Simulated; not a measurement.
# ZnSe (F-43m): Zn_Se, q = −1

Wanted: the geometry of Zn_Se at charge −1 in ZnSe (F-43m), and the states that it brings. We take a cell of 54 host atoms with 1 Se taken out and 1 Zn put in.

Calculated with an electronic-structure code; plane-wave PAW DFT, r2SCAN and PBEsol; relaxation and single points of a defect supercell at fixed charge in a uniform background.

Most raw output is cut from this account.

### 1. The structure

The cell holds 54 atoms: 28 Zn and 26 Se. Cell: a = 12.017 Å, b = 12.017 Å, c = 12.017 Å, α = 60.0°, β = 60.0°, γ = 60.0°. It derives from ZnSe (space group F-43m). Nearest the centre at fractional (0.417, 0.417, 0.417): Zn28 at 0.00 Å, Zn45 at 2.45 Å, Zn33 at 2.45 Å, Zn29 at 2.45 Å, Zn27 at 2.45 Å, Se46 at 4.01 Å, Se34 at 4.01 Å, Se30 at 4.01 Å. The cell carries charge −1.

Coordinates:

```xyz
54
Lattice="0.0000 8.4973 8.4973 8.4973 0.0000 8.4973 8.4973 8.4973 0.0000" Properties=species:S:1:pos:R:3 pbc="T T T"
Zn    0.0000    0.0000    0.0000
Se    1.4162    1.4162    1.4162
Zn    2.8324    2.8324    0.0000
Se    4.2487    4.2487    1.4162
Zn    5.6649    5.6649    0.0000
Se    7.0811    7.0811    1.4162
Zn    2.8324    0.0000    2.8324
Se    4.2487    1.4162    4.2487
Zn    5.6649    2.8324    2.8324
Se    7.0811    4.2487    4.2487
Zn    8.4973    5.6649    2.8324
Se    9.9135    7.0811    4.2487
Zn    5.6649    0.0000    5.6649
Se    7.0811    1.4162    7.0811
Zn    8.4973    2.8324    5.6649
Se    9.9135    4.2487    7.0811
Zn   11.3298    5.6649    5.6649
Se   12.7460    7.0811    7.0811
Zn    0.0000    2.8324    2.8324
Se    1.4162    4.2487    4.2487
Zn    2.8324    5.6649    2.8324
Se    4.2487    7.0811    4.2487
Zn    5.6649    8.4973    2.8324
Se    7.0811    9.9135    4.2487
Zn    2.8324    2.8324    5.6649
Se    4.2487    4.2487    7.0811
Zn    5.6649    5.6649    5.6649
Zn    7.0811    7.0811    7.0811
Zn    8.4973    8.4973    5.6649
Se    9.9135    9.9135    7.0811
Zn    5.6649    2.8324    8.4973
Se    7.0811    4.2487    9.9135
Zn    8.4973    5.6649    8.4973
Se    9.9135    7.0811    9.9135
Zn   11.3298    8.4973    8.4973
Se   12.7460    9.9135    9.9135
Zn    0.0000    5.6649    5.6649
Se    1.4162    7.0811    7.0811
Zn    2.8324    8.4973    5.6649
Se    4.2487    9.9135    7.0811
Zn    5.6649   11.3298    5.6649
Se    7.0811   12.7460    7.0811
Zn    2.8324    5.6649    8.4973
Se    4.2487    7.0811    9.9135
Zn    5.6649    8.4973    8.4973
Se    7.0811    9.9135    9.9135
Zn    8.4973   11.3298    8.4973
Se    9.9135   12.7460    9.9135
Zn    5.6649    5.6649   11.3298
Se    7.0811    7.0811   12.7460
Zn    8.4973    8.4973   11.3298
Se    9.9135    9.9135   12.7460
Zn   11.3298   11.3298   11.3298
Se   12.7460   12.7460   12.7460
```

Screening for the image-charge correction: ε∞ = 7.48, ε0 = 10.54, computed on the host (DFPT, PBEsol, on the r2SCAN cell), and a cell off the functional's own equilibrium shifts the ionic part.

The cell's shortest repeat is 12.0 Å.

Spin is on, and the cell's moment is fixed at 1 μB.

### 2. Relaxation, r2SCAN

Random displacements of about 0.05 Å break the site symmetry at the start, so that the relaxation can reach a distorted minimum if there is one. Forces are taken at one point at (¼, ¼, ¼). The cell holds 1 electron more than the neutral one, with a uniform background that keeps it neutral on the whole. The electron count is odd, so at least one spin is unpaired; this run locks the moment at 1 μB.

Input file qm1_M1.relax/input.yaml:

```yaml
crystal:
  lattice:
    - [0.0, 2.8324425, 2.8324425]
    - [2.8324425, 0.0, 2.8324425]
    - [2.8324425, 2.8324425, 0.0]
  atoms:
    - { symbol: Zn, position: [0.0, 0.0, 0.0] }
    - { symbol: Se, position: [0.25, 0.25, 0.25] }
  supercell: [3, 3, 3]
  defects: [{ substitution: { at: 27, symbol: Zn } }]
total_charge: -1
basis:
  ecutwfc: 500
  xc_grid: 2
hamiltonian:
  xc: r2scan
  pseudopotentials: { kind: paw, paw: { folder: soft_1 } }
kpoints:
  mp_grid: { grid: [1, 1, 1], shift: [0.25, 0.25, 0.25] }
magnetization:
  spin_polarized: true
  initial_magnetization: 1
  spin_locking: { lock_magnetization: hard }
scf:
  occupations: { method: fixed }
  max_iter: 80
output:
  forces: true
  charged_corrections: { epsilon: 7.48, static_epsilon: 10.54 }
relax:
  f_tol: 0.02
  max_steps: 80
  random_displacement: { amplitude: 0.05, seed: 5299 }
checkpoint:
  write: "../qm1_M1.relax.run"
  compress: false
  write_wavefunctions: true
  write_every: 100000
```

Launch:

```
$ dft run input.yaml --threads 5 --pin off --max-ram 37683MiB --backend cuda --events-out ev --progress --plain --runs-dir out
```

It took 34 s on 1 × NVIDIA H100 80GB HBM3 with 5 threads of AMD EPYC 7R13 (Zen 3), shared host; peak memory 3.3 GiB.

Step by step:

```
step  energy less that of the first step (eV)  largest force component (eV/Å)
   1                                   0.0000                          0.6808
   2                                  -0.5632                          0.3514
   3                                  -0.6914                          0.7127
   4                                  -0.7615                          0.1788
   5                                  -0.7854                          0.1730
   6                                  -0.8100                          0.1748
   7                                  -0.8918                          0.3072
   8                                  -0.9866                          0.3193
   9                                  -1.0434                          0.1777
  10                                  -1.0368                          0.1918
  11                                  -1.0652                          0.0379
  12                                  -1.0707                          0.0301
  13                                  -1.0715                          0.0263
  14                                  -1.0727                          0.0244
  15                                  -1.0728                          0.0192
  16                                  -1.0728                          0.0193
```

Relaxation step 10 was tried and not accepted.

The atoms that moved most (Å, from the sites as typed, ahead of the random displacement, the mean shift of all atoms taken out):

| atom | dx | dy | dz | length |
| --- | --- | --- | --- | --- |
| Zn33 | -0.680 | 0.744 | 0.487 | 1.120 |
| Zn45 | 0.337 | -0.299 | 0.340 | 0.564 |
| Se40 | 0.221 | -0.211 | 0.105 | 0.323 |
| Zn28 | -0.119 | 0.061 | -0.261 | 0.293 |
| Zn51 | 0.093 | 0.078 | 0.112 | 0.166 |
| Zn3 | 0.049 | -0.039 | -0.149 | 0.162 |
| Se16 | -0.064 | 0.080 | 0.112 | 0.152 |
| Se46 | 0.073 | 0.062 | 0.111 | 0.147 |

The largest force component ends at 0.0193 eV/Å, within the tolerance of 0.02 eV/Å. The energy fell by 1.07 eV, counted from the randomly displaced start.

Neighbours of Zn28 at the end:

```
atom  distance (Å)
Zn27         2.322
Zn29         2.382
Zn33         2.439
Zn45         2.471
Se40         3.593
Se22         3.865
Se24         3.894
Se10         3.940
Se12         3.973
Se26         3.976
```

### 3. Single point on the relaxed structure

The relaxed structure is kept and the sampling changed to a 2×2×2 shifted mesh. This run also reports how far each state near the gap is spread, and the spin density at the nuclei.

The sampling is now a 2×2×2 shifted mesh.

Input file qm1_M1.point/input.yaml:

```yaml
crystal:
  checkpoint: "../qm1_M1.relax.run"
  host: checkpoint
total_charge: -1
basis:
  ecutwfc: 500
  xc_grid: 2
hamiltonian:
  xc: r2scan
  pseudopotentials: { kind: paw, paw: { folder: soft_1 } }
kpoints:
  mp_grid: { grid: [2, 2, 2], shift: [0.5, 0.5, 0.5] }
magnetization:
  spin_polarized: true
  initial_magnetization: 1
  spin_locking: { lock_magnetization: hard }
scf:
  occupations: { method: fermi_dirac, width: 0.01 }
  max_iter: 80
output:
  forces: true
  eigenvalues: true
  charged_corrections:
    epsilon: 7.48
    static_epsilon: 10.54
    defect_position: [0.416667, 0.416667, 0.416667]
  eigenstates: { localisation: true }
  populations: true
  efg: {}
checkpoint:
  read: "../qm1_M1.relax.run"
  write: "../qm1_M1.point.run"
  compress: false
  write_wavefunctions: false
  write_every: 100000
```

It took 34 s on 1 × NVIDIA H100 80GB HBM3 with 5 threads; peak memory 3.8 GiB; 2.3 min of CPU time.

Under r2SCAN at a 2×2×2 shifted mesh the largest force component on this structure is 0.14 eV/Å, so it isn't at rest in these settings.

From eigenstates.tsv, first k-point; energies on the run's zero. The participation number counts the atoms that a state is spread over, of 54; bands count from 0.

```
spin  band  energy (eV)  occupation  participation  largest share on  share
down   370        5.580        1.00           27.2              Se16   0.11
down   371        5.650        1.00           33.4               Se2   0.06
down   372        5.712        1.00           18.7              Se16   0.17
down   373        5.996        1.00           36.9              Se14   0.04
down   374        6.013        1.00           36.0              Se16   0.05
down   375        7.212        1.00           11.1              Zn28   0.19
down   376        8.396        0.00           12.1              Zn28   0.18
down   377        8.748        0.00           44.6              Zn28   0.06
down   378        9.067        0.00            9.5              Zn28   0.22
down   379        9.285        0.00           46.3              Zn33   0.04
down   380        9.433        0.00           23.4              Zn33   0.15
  up   371        5.640        1.00           33.4               Se2   0.06
  up   372        5.703        1.00           17.9              Se16   0.18
  up   373        5.984        1.00           36.3              Se14   0.05
  up   374        6.002        1.00           36.6              Se16   0.05
  up   375        7.045        1.00           11.1              Zn28   0.18
  up   376        7.722        1.00            7.9              Zn28   0.24
  up   377        8.682        0.00           49.4              Zn37   0.03
  up   378        8.984        0.00            9.0              Zn28   0.24
  up   379        9.274        0.00           46.3              Zn33   0.04
  up   380        9.408        0.00           23.7              Zn33   0.15
  up   381        9.573        0.00           34.4              Zn19   0.07
```

Under r2SCAN at the first k-point of a 2×2×2 shifted mesh, the highest filled state is spin up, spread over 8 of 54 atoms, and the lowest empty one, 0.67 eV above it, is spin down, spread over 12 of 54 atoms.

Valence electrons by atom (Löwdin), nearest atoms first, with the excess over far atoms of the same element, which can also hold differences between inequivalent host sites (the log counts sites from 0):

```csv
atom,distance from the centre (Å),electrons,excess
Zn28,0.30,11.519,0.805
Zn33,2.14,11.122,0.408
Zn45,2.34,11.003,0.290
Zn29,2.50,10.998,0.284
Zn27,2.51,11.013,0.299
Se40,3.70,17.107,-0.012
Se16,3.90,17.105,-0.014
Se30,3.97,17.116,-0.002
```

The largest moments in the atoms' spheres: Zn29 0.07, Zn28 0.07, Zn27 0.06, Se30 0.03, Se26 0.03, Se24 0.02 μB.

Contact couplings A = (2/3) μ0 ge μB gN μN ρs / (2S h), for each element's most abundant magnetic isotope:

```
atom  isotope  distance from the centre (Å)  contact spin density (e/Å³)  A (MHz)
Zn29     67Zn                          2.50                         7.12    295.6
Zn27     67Zn                          2.51                         6.48    269.0
Se30     77Se                          3.97                         1.81    229.7
Se26     77Se                          4.01                         1.80    228.3
Se24     77Se                          4.12                        0.635     80.6
Se12     77Se                          4.07                        0.516     65.5
Se22     77Se                          4.14                        0.512     64.9
Se10     77Se                          4.07                        0.392     49.7
Zn25     67Zn                          6.16                        0.982     40.8
Se32     77Se                          3.98                        0.283     35.9
```

### 4. Single point, PBEsol

PBEsol on the same structure is run to see how far the result rests on the functional, though not on the errors that semilocal functionals share.

Input file qm1_M1.pbesol/input.yaml:

```yaml
crystal:
  checkpoint: "../qm1_M1.relax.run"
  host: checkpoint
total_charge: -1
basis:
  ecutwfc: 420
  xc_grid: 2
hamiltonian:
  xc: pbesol
  pseudopotentials: { kind: paw, paw: { folder: soft_1 }, xc_functional: pbe }
kpoints:
  mp_grid: { grid: [2, 2, 2], shift: [0.5, 0.5, 0.5] }
magnetization:
  spin_polarized: true
  initial_magnetization: 1
  spin_locking: { lock_magnetization: hard }
scf:
  occupations: { method: fermi_dirac, width: 0.01 }
  max_iter: 80
output:
  forces: true
  eigenvalues: true
  charged_corrections:
    epsilon: 7.48
    static_epsilon: 10.54
    defect_position: [0.416667, 0.416667, 0.416667]
checkpoint:
  write: "../qm1_M1.pbesol.run"
  compress: false
  write_wavefunctions: false
  write_every: 100000
```

Elapsed: 6 s, on 1 × NVIDIA H100 80GB HBM3 with 5 threads; peak memory 1.6 GiB.

Under PBEsol at a 2×2×2 shifted mesh the largest force component on this structure is 0.17 eV/Å, so it isn't at rest in these settings. Filled and empty levels lie 0.20 eV apart.

The largest moments in the atoms' spheres: Zn29 0.07, Zn28 0.06, Zn27 0.05, Se30 0.03, Se26 0.03, Se24 0.02 μB.

From the caveats of place-levels on the r2SCAN run of this state at a 2×2×2 shifted mesh, each cut to its opening words:

- charge −1 (1 μB): it parts from the run at its places by a charge that spreads by about 1.8 Å along one vector (1.7 Å or more is wide), by its potential at epsilon 7.48, taken [...]
- charge −1 (1 μB): flagged: stability check not made

### 5. What came out

```yaml
charge: −1
total_moment: 1.00 μB, locked in the input
energy_gained_in_the_first_finished_relaxation_of_this_state_as_set_up: 1.07 eV, from the randomly displaced start
largest_displacement_from_the_ideal_sites_r2scan: 1.12 Å
neighbours_of_zn28_r2scan: Zn 2.32, Zn 2.38, Zn 2.44, Zn 2.47, Se 3.59, Se 3.87, Se 3.89 Å
correction_by_place_levels_image_charge_and_alignment_r2scan: 0.24 eV
move_of_zn28_off_its_site: 0.29 Å
highest_filled_state_at_the_first_k_point: spin up, spread over 8 of 54 atoms
lowest_empty_state_at_the_first_k_point: 0.67 eV above it, spin down, spread over 12 of 54 atoms
largest_contact_hyperfine_coupling: 296 MHz (67Zn, Zn29)
```

**Reading.** At charge −1 the cell relaxes by 1.07 eV from its start (a figure that depends in part on that start) in its first finished relaxation; after the last one (r2SCAN) atoms stand up to 1.12 Å from the ideal sites; at the first k-point the highest filled state is spread over 8 of 54 atoms and the lowest empty one lies 0.67 eV above it. place-levels (r2SCAN) holds charge −1 at 1 μB, and puts (0/−1) at 1.75 eV and (−1/−2) at 1.91 eV (with band filling) above the valence top, with a gap of 1.86 eV. The energy fell by 1.073 eV from the randomly displaced start; against the sites as typed, Zn33 ends farthest off, by 1.12 Å, once the mean shift is taken out. Under r2SCAN at a 2×2×2 shifted mesh the largest force component on this structure is 0.14 eV/Å, so it isn't at rest in these settings. Against a neutral run at the same places, place-levels reads the difference in charge as wide (1.77 Å where it is widest against the cell, wide from 1.70 Å); the carrier so read can be that of either run. Under PBEsol at a 2×2×2 shifted mesh, the place-levels run that reads this state adds a band-filling term of -0.35 eV, which it does where it finds carriers beyond a band edge of the host. Limits: r2SCAN makes the gap too small and tends to spread out bound carriers; force components of up to 0.14 eV/Å remain in a run at the final settings.

[Logs are printed without paths, hosts, clocks, repeated set-up lines and the standing remarks that a program may print on its own settings, such as how far it seeks lower states.]

[Hosts, paths, dates, database ids (printed as entryN), source tags and the programs' standing remarks are cut or masked in the printed files.]

[A defect's name tells the site on which it was built; relaxed atoms can leave that site.]

[For some hosts the program warned that the k-mesh of the response run may be too coarse for force constants and the static dielectric constant; such warnings are not shown here.]
